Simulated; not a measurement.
**H_C in SiC (P6_3mc), charge +4**

Wanted: the geometry of H_C at charge +4 in SiC (P6_3mc), and the states that it brings. We take a cell of 108 host atoms with 1 C taken out and 1 H put in.

Main program and level: unnamed code; plane-wave PAW DFT, r2SCAN; relaxation and single points of a defect supercell at fixed charge in a uniform background.

### Step 1. Starting point

The cell holds 108 atoms: 54 Si, 53 C and 1 H. Its edges and angles: a = 9.236 Å, b = 9.236 Å, c = 15.108 Å, α = 90.0°, β = 90.0°, γ = 120.0°. It derives from SiC (space group P6_3mc). Nearest the centre at fractional (0.556, 0.444, 0.542): H59 at 0.00 Å, Si89 at 1.89 Å, Si53 at 1.89 Å, Si101 at 1.89 Å, Si51 at 1.89 Å, C23 at 3.08 Å, C47 at 3.08 Å, C11 at 3.08 Å. The cell carries charge +4.

Known beforehand: the electronic dielectric constant, (7.09, 7.09, 7.35), and the static one, (10.43, 10.43, 10.95), computed on the host (DFPT, PBEsol, on the r2SCAN cell), and a cell off the functional's own equilibrium shifts the ionic part.

The cell's shortest repeat is 9.2 Å.

The total moment is held at 1 μB.

### Step 2. Geometry, r2SCAN

Random displacements of about 0.05 Å break the site symmetry at the start, so that the relaxation can reach a distorted minimum if there is one. Forces are taken at one point at (¼, ¼, ¼). The cell holds 4 electrons fewer than the neutral one, with a uniform background that keeps it neutral on the whole. The electron count is odd, so at least one spin is unpaired; this run locks the moment at 1 μB.

qp4_M1.relax/input.yaml reads:

```yaml
crystal:
  lattice:
    - [9.23599493, 0.0, 0.0]
    - [-4.61799746, 7.99860624, 0.0]
    - [0.0, 0.0, 15.1078644]
  atoms:
    - { symbol: Si, position: [0.11111111, 0.22222222, 0.8329854] }
    - { symbol: Si, position: [0.22222222, 0.11111111, 0.3329854] }
    - { symbol: Si, position: [0.22222222, 0.11111111, 0.66650102] }
[... 1 atom line left out ...]
    - { symbol: Si, position: [0.0, 0.0, 0.49972248] }
[... 3 atom lines left out ...]
    - { symbol: C, position: [0.11111111, 0.22222222, 0.70799668] }
[... 1 atom line left out ...]
    - { symbol: C, position: [0.22222222, 0.11111111, 0.54152848] }
[... 2 atom lines left out ...]
    - { symbol: Si, position: [0.22222222, 0.44444444, 0.3329854] }
    - { symbol: Si, position: [0.22222222, 0.44444444, 0.66650102] }
[... 1 atom line left out ...]
    - { symbol: Si, position: [0.0, 0.33333333, 0.49972248] }
[... 5 atom lines left out ...]
    - { symbol: C, position: [0.22222222, 0.44444444, 0.54152848] }
[... 5 atom lines left out ...]
    - { symbol: Si, position: [0.0, 0.66666667, 0.49972248] }
[... 2 atom lines left out ...]
    - { symbol: C, position: [0.0, 0.66666667, 0.37436694] }
[... 4 atom lines left out ...]
    - { symbol: Si, position: [0.44444444, 0.22222222, 0.8329854] }
    - { symbol: Si, position: [0.55555556, 0.11111111, 0.3329854] }
    - { symbol: Si, position: [0.55555556, 0.11111111, 0.66650102] }
[... 1 atom line left out ...]
    - { symbol: Si, position: [0.33333333, 0.0, 0.49972248] }
[... 2 atom lines left out ...]
    - { symbol: C, position: [0.33333333, 0.0, 0.37436694] }
    - { symbol: C, position: [0.44444444, 0.22222222, 0.70799668] }
[... 1 atom line left out ...]
    - { symbol: C, position: [0.55555556, 0.11111111, 0.54152848] }
[... 1 atom line left out ...]
    - { symbol: Si, position: [0.44444444, 0.55555556, 0.8329854] }
    - { symbol: Si, position: [0.55555556, 0.44444444, 0.3329854] }
    - { symbol: Si, position: [0.55555556, 0.44444444, 0.66650102] }
[... 1 atom line left out ...]
    - { symbol: Si, position: [0.33333333, 0.33333333, 0.49972248] }
[... 2 atom lines left out ...]
    - { symbol: C, position: [0.33333333, 0.33333333, 0.37436694] }
    - { symbol: C, position: [0.44444444, 0.55555556, 0.70799668] }
[... 1 atom line left out ...]
    - { symbol: H, position: [0.55555556, 0.44444444, 0.54152848] }
[... 2 atom lines left out ...]
    - { symbol: Si, position: [0.55555556, 0.77777778, 0.3329854] }
    - { symbol: Si, position: [0.55555556, 0.77777778, 0.66650102] }
[... 1 atom line left out ...]
    - { symbol: Si, position: [0.33333333, 0.66666667, 0.49972248] }
[... 2 atom lines left out ...]
    - { symbol: C, position: [0.33333333, 0.66666667, 0.37436694] }
[... 2 atom lines left out ...]
    - { symbol: C, position: [0.55555556, 0.77777778, 0.54152848] }
[... 5 atom lines left out ...]
    - { symbol: Si, position: [0.66666667, 0.0, 0.49972248] }
[... 3 atom lines left out ...]
    - { symbol: C, position: [0.77777778, 0.22222222, 0.70799668] }
[... 3 atom lines left out ...]
    - { symbol: Si, position: [0.77777778, 0.55555556, 0.8329854] }
    - { symbol: Si, position: [0.88888889, 0.44444444, 0.3329854] }
    - { symbol: Si, position: [0.88888889, 0.44444444, 0.66650102] }
[... 1 atom line left out ...]
    - { symbol: Si, position: [0.66666667, 0.33333333, 0.49972248] }
[... 2 atom lines left out ...]
    - { symbol: C, position: [0.66666667, 0.33333333, 0.37436694] }
    - { symbol: C, position: [0.77777778, 0.55555556, 0.70799668] }
[... 1 atom line left out ...]
    - { symbol: C, position: [0.88888889, 0.44444444, 0.54152848] }
[... 2 atom lines left out ...]
    - { symbol: Si, position: [0.88888889, 0.77777778, 0.3329854] }
    - { symbol: Si, position: [0.88888889, 0.77777778, 0.66650102] }
[... 1 atom line left out ...]
    - { symbol: Si, position: [0.66666667, 0.66666667, 0.49972248] }
[... 2 atom lines left out ...]
    - { symbol: C, position: [0.66666667, 0.66666667, 0.37436694] }
    - { symbol: C, position: [0.77777778, 0.88888889, 0.70799668] }
[... 1 atom line left out ...]
    - { symbol: C, position: [0.88888889, 0.77777778, 0.54152848] }
    - { symbol: C, position: [0.77777778, 0.88888889, 0.04152848] }
  host:
    repeats: [3, 3, 1]
    atoms:
      - { symbol: Si, position: [0.33333333, 0.66666667, 0.8329854] }
      - { symbol: Si, position: [0.66666667, 0.33333333, 0.3329854] }
      # ... 10 more atoms of the perfect host
total_charge: 4
basis:
  ecutwfc: 500
  xc_grid: 2
hamiltonian:
  xc: r2scan
  pseudopotentials: { kind: paw, paw: { folder: soft_1 } }
kpoints:
  mp_grid: { grid: [1, 1, 1], shift: [0.25, 0.25, 0.25] }
magnetization:
  spin_polarized: true
  initial_magnetization: 1
  spin_locking: { lock_magnetization: hard }
scf:
  occupations: { method: fixed }
  max_iter: 100
output:
  forces: true
  charged_corrections:
    epsilon: [7.09, 7.09, 7.35]
    static_epsilon: [10.43, 10.43, 10.95]
    defect_position: [0.555556, 0.444444, 0.541528]
relax:
  f_tol: 0.02
  max_steps: 80
  random_displacement: { amplitude: 0.05, seed: 4022 }
checkpoint:
  write: "../qp4_M1.relax.run"
  compress: false
  write_wavefunctions: true
  write_every: 100000
```

Launch:

```sh
> dft run input.yaml --threads 4 --pin off --max-ram 15073MiB --backend cpu --events-out ev --progress --plain --runs-dir out
```

Numbers of over 12 decimals in the logs are rounded to 6 here.

The program printed:

```text
[... repeated set-up lines and file paths are left out, and long positions are rounded to six places ...]
Warning: This run holds its total moment fixed (magnetization.spin_locking.lock_magnetization: hard) and mixes its density by anderson or broyden (scf.mixing.algorithm, typed or taken by auto). [...]
Engine: dft, aarch64-unknown-linux-gnu
Pseudopotentials: kind: paw
Pseudopotential: Si, paw, valence charge 4, recommended cutoff 500 eV (meta_gga), soft_1/Si.paw
Pseudopotential: C, paw, valence charge 4, recommended cutoff 500 eV (meta_gga), soft_1/C.paw
Pseudopotential: H, paw, valence charge 1, recommended cutoff 500 eV (meta_gga), soft_1/H.paw
Functional definition: r2SCAN
  parameter k0 = 0.174
  parameter k1 = 0.065
  parameter a1 = 4.9479
  exchange = r2scan_x(k0 = k0, k1 = k1, a1 = a1)
  correlation = r2scan_c
Crystal: 108 atoms, lattice volume = 1116.095 Å³
Basis set: ecut = 500 eV, 28399 PW (Γ), exchange–correlation on 144×144×240 points (8 copies of the dense FFT grid, shifted against one another)
Bands: 321, of which v1, the nominal top of the filled ones, is band 213 counted from 1 (212 counted from 0)
Symmetry: 1 space group operations
k-points: 1
Non-local potential: Si, projectors of the file, l = 0: 2, l = 1: 2, l = 2: 1
Non-local potential: C, projectors of the file, l = 0: 2, l = 1: 2, l = 2: 1
Non-local potential: H, projectors of the file, l = 0: 2, l = 1: 1
PAW form: soft (Blöchl's): semilocal exchange-correlation on the pseudo side does not see the compensation charge
PAW frozen core: Si, regenerated for the run's functional (the file was generated under x = pbe(κ = 0.804, μ = 0.219515), c = pbe(β = 0.066725))
PAW frozen core: C, regenerated for the run's functional (the file was generated under x = pbe(κ = 0.804, μ = 0.219515), c = pbe(β = 0.066725))
PAW one-centre angular grid: Si, 302 points (default); XC on 160 Gauss nodes
PAW one-centre angular grid: C, 302 points (default); XC on 219 of its mesh's 2255 points in the sphere
PAW one-centre angular grid: H, 302 points (default); XC on 160 Gauss nodes
Initial density: superposition of atomic densities (chi_scale 0.1, normalization cell)
Starting moments: Σ|m| = 1 μB on 108 of 108 sites
Initial wavefunctions: pseudopotential atomic-orbital guess
Functional: x = r2scan, c = r2scan; τ floored in thin density (d = 2e-4 eV/Å³)
SCF iter   1: F=—  HF=-48012.028256 eV  |F-HF|=—  |Δ(HF+E_count)|=         —  Δρ=7.42e-2 (↑7.42e-2 ↓7.34e-2)  dr2=3.25e2  dr2_τ=7.46e0  dr2_m=1.01e-2  M=1.000 μB ∫|m|=1.003 μB  β_m=1.20  ethr=3.10e-3  ⟨swp⟩=5.0  Hψ=2199  notcnv=0  defer=210
preconditioner: auto → Resta (q_TF=auto, 2.323 Å⁻¹)  ε∞=3.8  [insulator: Δε(μ)=0.183 eV  Ē_g=13.658 eV  n_scr=244 (ndim 8)  ℏωp=22.9 eV  f_vac=0.000  ε∞_Penn≈3.8]
spin=Collinear: Resta preconditioning applied to the charge; magnetization (m = ρ↑ − ρ↓) channel mixes plain (no charge-response kernel on spin).
SCF iter   2: F=—  HF=-47947.806015 eV  |F-HF|=—  |Δ(HF+E_count)|=    6.42e1  Δρ=4.23e-2 (↑4.23e-2 ↓4.22e-2)  dr2=1.02e2  dr2_τ=4.30e-1  dr2_m=5.32e-3  M=1.000 μB ∫|m|=1.182 μB  β_m=1.20  ethr=3.10e-3  ⟨swp⟩=3.0  Hψ=1101  notcnv=0  defer=210  κ⁻¹=1.0e0(r=1)
SCF iter   3: F=—  HF=-47929.163732 eV  |F-HF|=—  |Δ(HF+E_count)|=    1.86e1  Δρ=1.59e-2 (↑1.59e-2 ↓1.58e-2)  dr2=1.19e1  dr2_τ=3.72e-2  dr2_m=6.85e-3  M=1.000 μB ∫|m|=1.396 μB  β_m=1.20  ethr=3.10e-3  ⟨swp⟩=3.5  Hψ=1098  notcnv=0  defer=213  κ⁻¹=6.4e-2(r=2)
SCF iter   4: F=—  HF=-47929.395323 eV  |F-HF|=—  |Δ(HF+E_count)|=   2.32e-1  Δρ=1.21e-2 (↑1.21e-2 ↓1.21e-2)  dr2=4.34e0  dr2_τ=2.05e-2  dr2_m=4.26e-3  M=1.000 μB ∫|m|=1.242 μB  β_m=1.20  ethr=2.79e-3  ⟨swp⟩=2.0  Hψ=441  notcnv=0  defer=212  κ⁻¹=2.6e-2(r=3)
SCF iter   5: F=—  HF=-47929.910381 eV  |F-HF|=—  |Δ(HF+E_count)|=   5.15e-1  Δρ=7.28e-3 (↑7.28e-3 ↓7.26e-3)  dr2=1.42e0  dr2_τ=7.66e-3  dr2_m=2.25e-4  M=1.000 μB ∫|m|=1.204 μB  β_m=1.20  ethr=1.02e-3  ⟨swp⟩=2.5  Hψ=603  notcnv=0  defer=213  κ⁻¹=2.2e-3(r=4)
SCF iter   6: F=—  HF=-47930.152196 eV  |F-HF|=—  |Δ(HF+E_count)|=   2.42e-1  Δρ=1.29e-3 (↑1.08e-3 ↓1.29e-3)  dr2=1.05e-1  dr2_τ=5.89e-4  dr2_m=1.59e-3  M=1.000 μB ∫|m|=1.183 μB  β_m=1.20  ethr=3.34e-4  ⟨swp⟩=3.5  Hψ=868  notcnv=0  defer=213  κ⁻¹=1.9e-4(r=5)
SCF iter   7: F=—  HF=-47930.151811 eV  |F-HF|=—  |Δ(HF+E_count)|=   3.85e-4  Δρ=8.84e-4 (↑7.87e-4 ↓8.84e-4)  dr2=4.24e-2  dr2_τ=1.82e-4  dr2_m=2.63e-4  M=1.000 μB ∫|m|=1.186 μB  β_m=1.20  ethr=2.47e-5  ⟨swp⟩=2.5  Hψ=664  notcnv=0  defer=213  κ⁻¹=5.0e-5(r=6)
SCF iter   8: F=—  HF=-47930.152960 eV  |F-HF|=—  |Δ(HF+E_count)|=   1.15e-3  Δρ=3.77e-4 (↑3.62e-4 ↓3.77e-4)  dr2=3.39e-3  dr2_τ=4.07e-5  dr2_m=1.32e-4  M=1.000 μB ∫|m|=1.194 μB  β_m=1.20  ethr=9.97e-6  ⟨swp⟩=3.0  Hψ=765  notcnv=0  defer=213  κ⁻¹=4.2e-6(r=7)
SCF iter   9: F=—  HF=-47930.153479 eV  |F-HF|=—  |Δ(HF+E_count)|=   5.19e-4  Δρ=2.42e-4 (↑2.34e-4 ↓2.42e-4)  dr2=1.54e-3  dr2_τ=9.92e-6  dr2_m=1.22e-5  M=1.000 μB ∫|m|=1.193 μB  β_m=1.20  ethr=7.99e-7  ⟨swp⟩=2.0  Hψ=759  notcnv=0  defer=213  κ⁻¹=2.4e-6(r=8)
SCF iter  10: F=—  HF=-47930.154063 eV  |F-HF|=—  |Δ(HF+E_count)|=   5.84e-4  Δρ=8.46e-5 (↑7.19e-5 ↓8.46e-5)  dr2=4.86e-4  dr2_τ=2.05e-6  dr2_m=1.34e-5  M=1.000 μB ∫|m|=1.193 μB  β_m=1.20  ethr=3.63e-7  ⟨swp⟩=2.0  Hψ=808  notcnv=0  defer=213  κ⁻¹=7.7e-7(r=8)
SCF iter  11: F=—  HF=-47930.154099 eV  |F-HF|=—  |Δ(HF+E_count)|=   3.63e-5  Δρ=3.71e-5 (↑2.64e-5 ↓3.71e-5)  dr2=5.96e-5  dr2_τ=3.89e-7  dr2_m=2.49e-6  M=1.000 μB ∫|m|=1.191 μB  β_m=1.20  ethr=1.14e-7  ⟨swp⟩=2.5  Hψ=856  notcnv=0  defer=213  κ⁻¹=6.1e-6(r=8)
SCF iter  12: F=—  HF=-47930.154105 eV  |F-HF|=—  |Δ(HF+E_count)|=   5.68e-6  Δρ=1.20e-5 (↑1.17e-5 ↓1.20e-5)  dr2=8.38e-6  dr2_τ=3.34e-8  dr2_m=1.13e-7  M=1.000 μB ∫|m|=1.191 μB  β_m=1.20  ethr=2.35e-9  ⟨swp⟩=2.5  Hψ=1882  notcnv=0  κ⁻¹=2.3e-6(r=8)
SCF iter  13: F=-47930.154104 eV  HF=-47930.154104 eV  |F-HF|=8.10e-8  |Δ(HF+E_count)|=   7.59e-7  Δρ=6.76e-6 (↑6.76e-6 ↓6.70e-6)  dr2=1.41e-6  dr2_τ=9.47e-9  dr2_m=1.32e-8  M=1.000 μB ∫|m|=1.192 μB  ethr=1.97e-9  ⟨swp⟩=3.0  Hψ=1431  notcnv=0
SCF 1 converged in 13 iterations: F = -47930.154104 eV  dr2 = 1.41e-6
  greatest PAW one-centre occupation: 0.670 electrons in one spin orbital (limit 2), on the C atom at site 46 (counted from 0), in its partial waves of l = 0
relax step   1: F+E_penalty+E_count = -47930.15410397 eV  Δ(F+E_penalty+E_count) = +0.000e0 eV  max|allowed force component| = 3.966e0 eV/Å  Δτ_max = 0.0000 Å  (13 SCF iters, dr2 threshold 1.00e-5 eV, accepted)
[... the SCF cycles and remarks between the steps are left out from here to the last step ...]
[...]
SCF iter   3: F=—  HF=-47936.091152 eV  |F-HF|=—  |Δ(HF+E_count)|=   5.64e-5  Δρ=5.96e-5 (↑5.96e-5 ↓5.93e-5)  dr2=1.26e-4  dr2_τ=2.69e-7  dr2_m=4.53e-8  M=1.000 μB ∫|m|=1.181 μB  β_m=1.20  ethr=1.62e-7  ⟨swp⟩=3.0  Hψ=846  notcnv=0  defer=208  κ⁻¹=1.5e-1(r=2)
SCF iter   4: F=—  HF=-47936.091155 eV  |F-HF|=—  |Δ(HF+E_count)|=   2.88e-6  Δρ=1.97e-5 (↑1.97e-5 ↓1.97e-5)  dr2=1.83e-5  dr2_τ=3.76e-8  dr2_m=1.35e-8  M=1.000 μB ∫|m|=1.181 μB  β_m=1.20  ethr=2.96e-8  ⟨swp⟩=2.0  Hψ=647  notcnv=0  defer=205  κ⁻¹=1.1e-2(r=3)
SCF iter   5: F=—  HF=-47936.090715 eV  |F-HF|=—  |Δ(HF+E_count)|=   4.40e-4  Δρ=7.10e-6 (↑7.01e-6 ↓7.10e-6)  dr2=2.19e-6  dr2_τ=1.04e-8  dr2_m=1.80e-8  M=1.000 μB ∫|m|=1.181 μB  β_m=1.20  ethr=4.32e-9  ⟨swp⟩=2.0  Hψ=799  notcnv=0  defer=205  κ⁻¹=7.1e-4(r=4)
SCF iter   6: F=—  HF=-47936.090715 eV  |F-HF|=—  |Δ(HF+E_count)|=   3.22e-7  Δρ=3.97e-6 (↑3.96e-6 ↓3.97e-6)  dr2=6.02e-7  dr2_τ=3.31e-9  dr2_m=2.59e-9  M=1.000 μB ∫|m|=1.181 μB  β_m=1.20  ethr=5.16e-10  ⟨swp⟩=2.5  Hψ=850  notcnv=0  defer=205  κ⁻¹=4.0e-4(r=5)
SCF iter   7: F=—  HF=-47936.090716 eV  |F-HF|=—  |Δ(HF+E_count)|=   2.69e-7  Δρ=1.62e-6 (↑1.61e-6 ↓1.62e-6)  dr2=9.51e-8  dr2_τ=5.77e-10  dr2_m=9.05e-10  M=1.000 μB ∫|m|=1.181 μB  β_m=1.20  ethr=2.35e-11  ⟨swp⟩=3.0  Hψ=1831  notcnv=0  κ⁻¹=6.5e-5(r=6)
SCF iter   8: F=-47936.090716 eV  HF=-47936.090716 eV  |F-HF|=1.22e-8  |Δ(HF+E_count)|=   3.71e-8  Δρ=7.60e-7 (↑7.46e-7 ↓7.60e-7)  dr2=2.03e-8  dr2_τ=1.46e-10  dr2_m=2.28e-10  M=1.000 μB ∫|m|=1.181 μB  ethr=2.24e-11  ⟨swp⟩=3.0  Hψ=1476  notcnv=0
SCF 11 converged in 8 iterations: F = -47936.090716 eV  dr2 = 2.03e-8
relax step  11: F+E_penalty+E_count = -47936.09071560 eV  Δ(F+E_penalty+E_count) = -7.511e-4 eV  max|allowed force component| = 1.863e-2 eV/Å  Δτ_max = 0.0197 Å  (8 SCF iters, accepted)
NSCF: frozen V_eff on 1 k-points
the band table was solved once a step of the walk had ended and its energy, with any forces and stress, was formed, with the checks that follow a solve (3430 applications of the Hamiltonian). They found nothing against the state; [...]
iter 1 solved again at ethr=4.77e-12 eV; its pass at ethr=3.10e-3 eV (dr2=2.03e-8 eV) is discarded
SCF iter   1: F=—  HF=-47936.090716 eV  |F-HF|=—  |Δ(HF+E_count)|=         —  Δρ=7.59e-7 (↑7.45e-7 ↓7.59e-7)  dr2=2.02e-8  dr2_τ=1.46e-10  dr2_m=2.27e-10  M=1.000 μB ∫|m|=1.181 μB  β_m=1.20  ethr=4.77e-12  ⟨swp⟩=1.0  Hψ=1788  notcnv=0
SCF iter   2: F=-47936.090716 eV  HF=-47936.090716 eV  |F-HF|=8.69e-9  |Δ(HF+E_count)|=   6.80e-9  Δρ=5.66e-7 (↑5.66e-7 ↓5.60e-7)  dr2=1.09e-8  dr2_τ=5.76e-11  dr2_m=1.53e-11  M=1.000 μB ∫|m|=1.181 μB  ethr=4.75e-12  ⟨swp⟩=2.0  Hψ=1075  notcnv=0
SCF 12 converged in 2 iterations: F = -47936.090716 eV  dr2 = 1.09e-8
NSCF: frozen V_eff on 1 k-points
the band table was solved once a step of the walk had ended and its energy, with any forces and stress, was formed, with the checks that follow a solve (2088 applications of the Hamiltonian). They found nothing against the state; [...]
SCF converged after 2 iterations
Stability not checked: this state was not tested for a lower state beside it, because the mixer in use, unlike msr1, does not test its closes by its own steps (another_mixer; see scf.mixing.algorithm and scf.lower_state_search)
Magnetization: 1.0000 μB (213.0000 up, 212.0000 down)
Absolute magnetization: 1.1850 μB (∫|ρ↑−ρ↓|, with the PAW one-centre terms)
Spin contamination: 0.0010 ħ² per cell (⟨S²⟩ above its minimum at these occupations)
Per-site moments (μB) at R_I (Å): [(0.00092057, 0.773632), (0.000191081, 0.769942), (0.000328007, 0.768678), [... 105 left out ...]
Free energy (F): -47936.090716 eV
Harris-Foulkes:  -47936.090716 eV  (|F-HF|=8.69e-9)
Internal energy: -47936.090716 eV  (E = F + TS)
E sigma→0 (E₀):  -47936.090716 eV
Fermi energy:    9.044742 (↑ 9.044742, ↓ 8.931696) eV
--- Per-component energies (eV) ---
  E_band       = 1301.173463
  E_kinetic    = 7061.521044
  E_local      = -5273.893516  (includes V_loc(G=0)·N_el)
  E_nonlocal   = 2347.033958
  E_hartree    = 1808.343816
  E_xc         = -5394.830851
  E_vxc        = -6246.899923  (∫ρ·V_xc dr)
  E_paw        = -33369.292520  (= ΣΔE_a)
  E_vpaw       = -493.510978  (= ΣTr[D̂ρ^β])
  E_aug_tail   = 0.000727  (compensation charges beyond the density's cutoff)
  E_vtau       = 290.234671  (kinetic-family band-sum trace: ∫τ·v_τ [+ j·A + Jᵃ·Aᵃ] dr)
  E_ewald      = -15109.532970
  E_core_change = -5.440403  (= ΣΔE_core)
  E_smearing   = -0.000000  (= −TS)
  E_closure    = 0.000000  (closes the sum)
  E_deformation_potential = 71.997688  (in the stress; not in F)
  Σ components = -47936.090716   (vs F -47936.090716, Δ=0.00e0)
--- Forces (eV/Å), atoms counted from 1 ---
  atom   1  Si     0.00231286     0.00072541    -0.00299156
  atom   2  Si     0.00020563     0.00260235    -0.00303260
  [... 8 atoms left out ...]
  atom  11  C     -0.00885600     0.00026970     0.00030403
  [... 11 atoms left out ...]
  atom  23  C     -0.00319671     0.00048578     0.00059864
  [... 23 atoms left out ...]
  atom  47  C      0.00424136    -0.00269776     0.00085785
  [... 3 atoms left out ...]
  atom  51  Si    -0.00119563    -0.00443749    -0.01078871
  [... 1 atom left out ...]
  atom  53  Si     0.01863320     0.00566049     0.00444476
  [... 5 atoms left out ...]
  atom  59  H      0.00327762    -0.00541688    -0.00421145
  [... 11 atoms left out ...]
  atom  71  C     -0.00404109    -0.00074727     0.00084498
  [... 17 atoms left out ...]
  atom  89  Si    -0.00040388    -0.00089361    -0.00267355
  [... 11 atoms left out ...]
  atom 101  Si    -0.00118235    -0.00375642    -0.00143592
  [... 5 atoms left out ...]
  atom 107  C     -0.00158844    -0.00482971     0.00107100
  [... 1 atom left out ...]
  max |Σ_I F_I| component: 3.75e-2 eV/Å
--- Charged-cell corrections in eV (Makov–Payne, q = +4.000 e, ε = [10.430, 10.430, 10.950]) ---
  F (periodic)     = -47936.090716  (uncorrected; the corrections below are reported, never added to it)
  E_corr1          = +2.664363  (monopole, q²α_M/2ε̄L, of the cell on which ε is isotropic)
  F Makov-Payne    = -47933.426352  (F + E_corr1; no measured alignment; for a localised charge, not one spread in a band: unchecked)
  no potential alignment in this run, which stands beside a crystal: run the host's input off dft write-host-input, and read the two finished runs by dft place-levels (neither reads a slab, a wire or a sheet, whose cell leaves a vacuum)
--- Band table (eV) ---
  k-point 0 ↑: bands = ["-6.5654", "-6.1981", "-6.1125", "-6.0252", [... 313 left out ...] "18.0104", "18.0481", "18.0710", "18.1022"]
  k-point 0 ↓: bands = ["-6.5575", "-6.1830", "-6.1033", "-6.0158", [... 313 left out ...] "18.0224", "18.0600", "18.0846", "18.1146"]
--- Relaxed structure (11 steps of the walk, 10 accepted, 0 SCFs on fresh bases) ---
  F+E_penalty+E_count = -47936.09071560 eV   max|allowed force component| = 1.863e-2 eV/Å
  atoms:
    - { symbol: Si, position: [0.111611, 0.221321, 0.833644] }
    - { symbol: Si, position: [0.220071, 0.108712, 0.330955] }
    [... 8 atoms left out ...]
    - { symbol: C, position: [0.222453, 0.111059, 0.541921] }
    [... 11 atoms left out ...]
    - { symbol: C, position: [0.223832, 0.446800, 0.542104] }
    [... 23 atoms left out ...]
    - { symbol: C, position: [0.553136, 0.111746, 0.542013] }
    [... 3 atoms left out ...]
    - { symbol: Si, position: [0.556495, 0.443655, 0.688040] }
    [... 1 atom left out ...]
    - { symbol: Si, position: [0.295765, 0.315059, 0.492048] }
    [... 5 atoms left out ...]
    - { symbol: H, position: [0.575853, 0.428609, 0.532558] }
    [... 11 atoms left out ...]
    - { symbol: C, position: [0.553106, 0.776007, 0.542083] }
    [... 17 atoms left out ...]
    - { symbol: Si, position: [0.673853, 0.326480, 0.496027] }
    [... 11 atoms left out ...]
    - { symbol: Si, position: [0.683983, 0.702292, 0.492315] }
    [... 5 atoms left out ...]
    - { symbol: C, position: [0.888638, 0.777192, 0.541949] }
    [... 1 atom left out ...]
```

Wall time 11 min (4 threads of Arm Neoverse V2, shared host); peak memory 5.2 GiB.

(Continued in part 2 of 2.)

[Logs are printed without paths, hosts, clocks, repeated set-up lines and the standing remarks that a program may print on its own settings, such as how far it seeks lower states.]

[Hosts, paths, dates, database ids (printed as entryN), source tags and the programs' standing remarks are cut or masked in the printed files.]

[A defect's name tells the site on which it was built; relaxed atoms can leave that site.]

[For some hosts the program warned that the k-mesh of the response run may be too coarse for force constants and the static dielectric constant; such warnings are not shown here.]
